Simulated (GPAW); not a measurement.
## How the form of the self-energy moves the gap of GaN (F-43m)

Aim: compare treatments of exchange, screening and correlation for the gap of GaN (F-43m).

Method: PBE and many-body steps on it, plane waves, in GPAW 26.7.0.

**Experimental background.**

- Gap 3.23 eV: absorption onset (direct gap at Gamma) of unexcited film, from imaginary part of dielectric function; spectroscopic ellipsometry (steady-state reference of time-resolved measurement); 300 K; film on 3C-SiC/Si(001) (“Femtosecond pump-probe absorption edge spectroscopy of cubic GaN”, 2022, arxiv:2206.02223).

## Step 1: Starting point

It takes space group F-43m (No. 216, cubic). The conventional cell has a = 4.507 Å, b = 4.507 Å, c = 4.507 Å, α = 90.00°, β = 90.00°, γ = 90.00°. Nearest to Ga lie 4 N at 1.95 Å. Nearest to N lie 4 Ga at 1.95 Å. Farther neighbours and most contacts between anions are not listed.

As a file:

```
Ga N
1.0
     0.00000    2.25350    2.25350
     2.25350    0.00000    2.25350
     2.25350    2.25350    0.00000
Ga N
1 1
Direct
  0.00000 0.00000 0.00000
  0.75000 0.75000 0.75000
```

The cell and positions are those that the Materials Project relaxed with its own functionals (PBE, PBE+U or r2SCAN), kept fixed. This is not the form that GaN usually takes at ambient conditions.

## Step 2: Empty states on the mesh, 6×6×6 mesh, 130 bands

This step: GPAW 26.7.0; DFT, PBE, plane waves, PAW.

The sums over transitions need many empty states on a uniform mesh; this step solves for them.

File run.py:

```python
import json
import numpy as np
from gpaw.mpi import world
from gpaw import GPAW

calc = GPAW('gs.gpw').fixed_density(kpts={'size': (6, 6, 6), 'gamma': True},
    parallel={'domain': 1, 'band': 1},
    txt='nscf.txt')
calc.diagonalize_full_hamiltonian(nbands=130)
calc.write('full.gpw', mode='all')
res = {}
kpts = calc.get_ibz_k_points()
res['kpts'] = kpts
res['eigenvalues'] = [calc.get_eigenvalues(kpt=k) for k in range(len(kpts))]
res['n_electrons'] = calc.get_number_of_electrons()

if world.rank == 0:
    with open('result.json', 'w') as f:
        json.dump(res, f, default=lambda x: x.tolist())
```

Run with:

```sh
> mpirun -n 4 gpaw python run.py
```

Numbers of over 12 decimals in the logs are rounded to 6 here.

The program printed:

```text
Diagonalizing LCAO Hamiltonian
Converting LCAO to pw mode
convergence criteria:
- Maximum integral of absolute [eigenst]ate change: 4e-08 eV^2 / valence electron
maximum number of iterations: 100

SCF iterations
|iter     |     time |      energy | eigst |  dens |
|iter:   1|  |             | +1.02 |       |
|iter:   2|  |             | -0.56 |       |
|iter:   3|  |             | -2.64 |       |
|iter:   4|  |             | -4.68 |       |
|iter:   5|  |             | -6.60 |       |
|iter:   6|  |             | -7.67c|       |
SCF steps: 6
  __  _  _
 | _ |_)|_||  |
 |__||  | ||/\| - 26.7.0

Input parameters:
  mode=PW(ecut=600.0),
  convergence={'density': 1e-06, 'bands': -3},
  gpts=array([20, 20, 20]),
  kpts=MonkhorstPack(size=(6, 6, 6), gamma=True),
  maxiter=100,
  nbands=11,
  occupations=Occupations(name='fermi-dirac', width=0.001, fixmagmom=False),
  parallel={'domain': 1, 'band': 1},
  xc=XC(name='PBE')
Matrix size: 773x773
# Writing to full.gpw (mode='all')
  [... matrices ...]

timing:  # [seconds]
  Total: 1.553  # ━━━━━━━━━━━━━━━━━━━━━━━━━━━━━━━━━━━━━━━━━━━━━━━━━━━━━━━━━━━
```

Elapsed: 5.4 s, on 4 MPI ranks of Intel Xeon Platinum 8488C (Sapphire Rapids), shared host; peak memory 0.78 GiB.

Numbers from this step:

| Quantity | Value |
| --- | --- |
| gap | 1.804 eV |
| k of the valence top | 0, 0, 0 |
| k of the conduction bottom | 0, 0, 0 |
| least direct gap | 1.804 eV |
| k points computed | 16 |
| lowest point of the top converged band, above the valence top | 164.4164 eV |

On this mesh the gap is 1.804 eV.

## Step 3: G0W0, Godby-Needs plasmon pole

Now the one-shot GW correction: screening in the RPA, then the self-energy of the levels asked for.

This step: G0W0 with a vertex from the rALDA kernel on PBE, plane waves, PAW.

File run.py:

```python
import json
import numpy as np
from gpaw.mpi import world
from gpaw.response.g0w0 import G0W0

gw = G0W0('full.gpw',
    filename='gw',
    kpts=[0],
    bands=(2, 6),
    ecut=175,
    nbands=120,
    integrate_gamma='WS',
    ppa=True,
    xc='rALDA',
    fxc_mode=None,
    fxc_modes=['GWP', 'GWS', 'GWG'],
    do_GW_too=True)
gw.calculate()
res = {mode: {k: v for k, v in r.items() if k != 'sigma_eskwn'}
       for mode, r in gw.all_results.items()}

if world.rank == 0:
    with open('result.json', 'w') as f:
        json.dump(res, f, default=lambda x: x.tolist())
```

Run with:

```sh
> mpirun -n 4 gpaw python run.py
```

The program printed:

```text
Using integrator: PointIntegrator
FrequencyGridDescriptor(from 0.000+0.000j to 0.000+27.211j eV, 2 points)
Nonperiodic BCs:  [False False False]
Using integrator: PointIntegrator
FrequencyGridDescriptor(from 0.000+0.000j to 0.000+27.211j eV, 2 points)
Nonperiodic BCs:  [False False False]
  ___  _ _ _
 |   || | | |
 | | || | | |
 |__ ||_____|
 |___|

BZ k-points: Symmetries present (total): 24

  [... matrices ...]
216 k-points: 6 x 6 x 6 Monkhorst-Pack grid + [1/12,1/12,1/12]
16 k-points in the irreducible part of the Brillouin zone
       k-points in crystal coordinates                weights
   0:     0.00000000    0.00000000    0.00000000          1/216
   1:     0.16666667    0.16666667    0.00000000          6/216
   2:     0.16666667    0.16666667    0.16666667          8/216
   3:     0.33333333    0.16666667    0.16666667         12/216
   4:     0.33333333    0.33333333   -0.33333333         12/216
   5:     0.33333333    0.33333333    0.00000000          6/216
   6:     0.33333333    0.33333333    0.16666667         24/216
   7:     0.33333333    0.33333333    0.33333333          8/216
   8:     0.50000000    0.33333333   -0.33333333         24/216
   9:     0.50000000    0.33333333   -0.16666667         12/216
          ...
  15:     0.50000000    0.50000000    0.50000000          4/216

Distributing spins, k-points and bands (1 x 1 x 4) over 4 processes
Number of blocks: 1

Quasi particle states:
k-points (IBZ indices): [0]
Band range: (2, 6)
  [... matrices ...]
Computational parameters:
Plane wave cut-off: 175 eV
Number of bands: 120
Coulomb cutoff: None
Broadening: 0.1 eV

fxc modes: GW, GWG, GWP, GWS
Kernel: rALDA
Using Godby-Needs plasmon-pole approximation:
  Fitting energy: i*E0, E0 = 1.000 Hartree
Summing all q:

Calculating screened Coulomb potential
No Coulomb truncation
FrequencyGridDescriptor(from 0.000+0.000j to 0.000+27.211j eV, 2 points)
Removing empty qpoint cache files...

Calculating chi0 body with:
    Ground state adapter containing:
    Number of spins: 1
    Number of kpoints: 216
    Number of irreducible kpoints: 16
    Number of completely occupied states: 4
    Number of partially occupied states: 4
    Occupied states memory: 0.48828125 M / cpu

    Linear response parametrization:
    q_c: [1.3877787807814457e-17, 1.3877787807814457e-17, 1.3877787807814457e-17]
    Number of frequency points: 2
    Planewave cutoff: 175.0
    Number of bands: 120
    Number of planewaves: 113
    Broadening (eta): 1e-06
    comm.size: 4
    kncomm.size: 4
    blockcomm.size: 1

    Memory estimate of potentially large arrays:
        chi0_wGG: 0.389679 M / cpu
Integrating chi0 body.

Symmetries of q_c:
    Direct symmetries (Uq -> q): 24
    Indirect symmetries (TUq -> q): 24
In total 48 allowed symmetries.

  [... matrices ...]
16 groups of equivalent kpoints. 92.592593% reduction.

Integral kind: response function
Integrating chi0 head and wings.

Symmetries of q_c:
    Direct symmetries (Uq -> q): 24
    Indirect symmetries (TUq -> q): 24
In total 48 allowed symmetries.

  [... matrices ...]
16 groups of equivalent kpoints. 92.592593% reduction.

Integral kind: response function wings
Calculating rALDA kernel at 175.0 eV cutoff
q point 0 complete
q point 1 complete
q point 2 complete
q point 3 complete
q point 4 complete
q point 5 complete
q point 6 complete
q point 7 complete
q point 8 complete
q point 9 complete
q point 10 complete
[... the further q-points ...]

Results:
f:      Occupation numbers
eps:     KS-eigenvalues [eV]
vxc:     KS vxc [eV]
exx:     Exact exchange [eV]
sigma:   Self-energies [eV]
dsigma:  Self-energy derivatives
Z:       Renormalization factors
qp:      QP-energies [eV]

k-point 0 (0): (0.000, 0.000, 0.000)                GWP
band       f     eps     vxc     exx   sigma  dsigma       Z      qp
                                                                  GWP
   2   1.000   6.408 -18.997 -22.329   2.546  -0.300   0.769   5.803
   3   1.000   6.408 -18.997 -22.329   2.546  -0.300   0.769   5.803
   4   0.000   8.212 -15.688 -11.478  -3.294  -0.244   0.804   8.948
   5   0.000  16.801 -13.883  -7.963  -4.809  -0.224   0.817  17.708
                                                                  GWS
   2   1.000   6.408 -18.997 -22.329   2.752  -0.260   0.794   5.948
   3   1.000   6.408 -18.997 -22.329   2.752  -0.260   0.794   5.948
[...]
GWG
[...]
GW
[...]
3   1.000   6.408 -18.997 -22.329   2.501  -0.282   0.780   5.760
   4   0.000   8.212 -15.688 -11.478  -3.219  -0.231   0.813   9.017
   5   0.000  16.801 -13.883  -7.963  -4.636  -0.214   0.824  17.859
```

Wall time 2.7 min (4 MPI ranks); peak memory 2 GiB; 11 min of CPU time.

Numbers from this step:

| Item | Value |
| --- | --- |
| gap with the vertex in the polarisability | 3.145 eV |
| gap with the vertex in the self-energy | 3.384 eV |
| gap with the vertex in both | 3.271 eV |
| G0W0 gap on the points computed | 3.258 eV |
| least direct G0W0 gap on the computed points | 3.258 eV |
| Z at the valence top | 0.7802 |
| Z at the conduction bottom | 0.8127 |
| starting gap on the mesh | 1.804 eV |
| k of the valence top | 0, 0, 0 |
| k of the conduction bottom | 0, 0, 0 |

The gap on the mesh goes from 1.80 eV to 3.26 eV, a correction of +1.45 eV.

## Step 4: G0W0 with rALDA vertex

run.py: that of step 3 with these lines changed.

```diff
@@ -9,4 +9,4 @@
     bands=(2, 6),
-    ecut=175,
-    nbands=120,
+    ecut=105,
+    nbands=55,
     integrate_gamma='WS',
@@ -14,5 +14,3 @@
     xc='rALDA',
-    fxc_mode=None,
-    fxc_modes=['GWP', 'GWS', 'GWG'],
-    do_GW_too=True)
+    fxc_mode='GWG')
 gw.calculate()
```

Run with:

```sh
> mpirun -n 4 gpaw python run.py
```

The program printed:

```text
Using integrator: PointIntegrator
FrequencyGridDescriptor(from 0.000+0.000j to 0.000+27.211j eV, 2 points)
Nonperiodic BCs:  [False False False]
Using integrator: PointIntegrator
FrequencyGridDescriptor(from 0.000+0.000j to 0.000+27.211j eV, 2 points)
Nonperiodic BCs:  [False False False]
  ___  _ _ _
 |   || | | |
 | | || | | |
 |__ ||_____|
 |___|

BZ k-points: Symmetries present (total): 24

  [... matrices ...]
216 k-points: 6 x 6 x 6 Monkhorst-Pack grid + [1/12,1/12,1/12]
16 k-points in the irreducible part of the Brillouin zone
       k-points in crystal coordinates                weights
   0:     0.00000000    0.00000000    0.00000000          1/216
   1:     0.16666667    0.16666667    0.00000000          6/216
   2:     0.16666667    0.16666667    0.16666667          8/216
[...]
9:     0.50000000    0.33333333   -0.16666667         12/216
          ...
  15:     0.50000000    0.50000000    0.50000000          4/216

Distributing spins, k-points and bands (1 x 1 x 4) over 4 processes
Number of blocks: 1

Quasi particle states:
k-points (IBZ indices): [0]
Band range: (2, 6)
  [... matrices ...]
Computational parameters:
Plane wave cut-off: 105 eV
Number of bands: 55
Coulomb cutoff: None
Broadening: 0.1 eV

fxc modes: GWG
Kernel: rALDA
Using Godby-Needs plasmon-pole approximation:
  Fitting energy: i*E0, E0 = 1.000 Hartree
Summing all q:

Calculating screened Coulomb potential
No Coulomb truncation
FrequencyGridDescriptor(from 0.000+0.000j to 0.000+27.211j eV, 2 points)
Removing empty qpoint cache files...

Calculating chi0 body with:
    Ground state adapter containing:
    Number of spins: 1
    Number of kpoints: 216
    Number of irreducible kpoints: 16
    Number of completely occupied states: 4
    Number of partially occupied states: 4
    Occupied states memory: 0.48828125 M / cpu

    Linear response parametrization:
    q_c: [1.3877787807814457e-17, 1.3877787807814457e-17, 1.3877787807814457e-17]
    Number of frequency points: 2
    Planewave cutoff: 105.0
    Number of bands: 55
    Number of planewaves: 59
    Broadening (eta): 1e-06
    comm.size: 4
    kncomm.size: 4
    blockcomm.size: 1

    Memory estimate of potentially large arrays:
        chi0_wGG: 0.106232 M / cpu
Integrating chi0 body.

Symmetries of q_c:
    Direct symmetries (Uq -> q): 24
    Indirect symmetries (TUq -> q): 24
In total 48 allowed symmetries.

  [... matrices ...]
16 groups of equivalent kpoints. 92.592593% reduction.

Integral kind: response function
Integrating chi0 head and wings.

Symmetries of q_c:
    Direct symmetries (Uq -> q): 24
    Indirect symmetries (TUq -> q): 24
In total 48 allowed symmetries.

  [... matrices ...]
16 groups of equivalent kpoints. 92.592593% reduction.

Integral kind: response function wings
Calculating rALDA kernel at 105.0 eV cutoff
q point 0 complete
q point 1 complete
q point 2 complete
[...]
q point 9 complete
q point 10 complete
[... the further q-points ...]

Results:
f:      Occupation numbers
eps:     KS-eigenvalues [eV]
vxc:     KS vxc [eV]
exx:     Exact exchange [eV]
sigma:   Self-energies [eV]
dsigma:  Self-energy derivatives
Z:       Renormalization factors
qp:      QP-energies [eV]

k-point 0 (0): (0.000, 0.000, 0.000)                GWG
band       f     eps     vxc     exx   sigma  dsigma       Z      qp
                                                                  GWG
   2   1.000   6.408 -18.997 -22.329   3.024  -0.271   0.787   6.165
   3   1.000   6.408 -18.997 -22.329   3.024  -0.271   0.787   6.165
   4   0.000   8.212 -15.688 -11.478  -2.835  -0.216   0.823   9.343
   5   0.000  16.801 -13.883  -7.963  -4.188  -0.204   0.831  18.240
```

Run time: 37 s. Hardware: 4 MPI ranks; peak memory 1.4 GiB.

This step gave:

* quasiparticle gap on the points computed: 3.177 eV
* least direct quasiparticle gap on the computed points: 3.177 eV
* Z at the valence top: 0.7870
* Z at the conduction bottom: 0.8226
* starting gap on the mesh: 1.804 eV
* k of the valence top: 0, 0, 0
* k of the conduction bottom: 0, 0, 0

Against G0W0 in GPAW (6×6×6 mesh, 120 bands, screening to 175 eV, Godby-Needs plasmon pole), the gap moves by −0.080 eV.

## Step 5: Side by side

Times are wall times on 4 MPI ranks of Intel Xeon Platinum 8488C (Sapphire Rapids), shared host, good to a factor of about two.

```
                           run   mesh  bands  screening cutoff (eV)  DFT gap (eV)  gap on the mesh (eV)  direct (eV)     time
G0W0, Godby-Needs plasmon pole  6×6×6    120                    175         1.804                 3.258        3.258  2.7 min
        G0W0 with rALDA vertex  6×6×6     55                    105         1.804                 3.177        3.177     37 s
```

## Step 6: Summary of results

| Quantity | Value |
| --- | --- |
| G0W0, Godby-Needs plasmon pole | 3.258 eV |
| G0W0 with rALDA vertex | 3.177 eV |
| known limits | not at the basis limit; no spin-orbit coupling |

In words: G0W0 with rALDA vertex: −0.080 eV against G0W0, Godby-Needs plasmon pole, at other bands or cutoff, so not like for like. With the rALDA kernel as a vertex the gap is 3.14 eV (in the polarisability), 3.38 eV (in the self-energy) and 3.27 eV (in both), against 3.26 eV without. Against experiment, by G0W0, Godby-Needs plasmon pole: the direct gap of 3.26 eV lies +0.03 eV from the measured 3.23 eV (exciton, 300 K, on 3C-SiC/Si(001), 2022). An exciton line or allowed optical edge lies below the quasiparticle gap by the binding energy; a forbidden edge can push the onset above it. These are gaps on the mesh, at modest bands and cutoff. The calculation has static nuclei and no excitons; a measured gap holds zero-point and thermal motion, which mostly lowers it. Bands and cutoff are finite, so the gap is not at the basis limit. The miss can reach some tenths of an eV and take either sign; the mesh is an error of its own. These stock PAW sets were not made for GW; the filled d or f shell of Ga lies in the frozen core, which bears on start and correction. In the G0W0 runs levels were corrected at 1 k point alone, so a gap called «on the mesh» is the least over those, and an edge elsewhere would be missed. The many-body steps are scalar-relativistic: spin-orbit coupling is not in them.

[Paths, hosts, dates, memory and timing lines, banners, echoed tables and standing remarks are left out of the program output.]

[Logs are printed without paths, hosts, clocks, repeated set-up lines and the standing remarks that a program may print on its own settings, such as how far it seeks lower states.]

[Runs of the session that timed out or met a known fault of the program may be left out.]

[Hosts, paths, dates, database ids (printed as entryN), source tags and the programs' standing remarks are cut or masked in the printed files.]
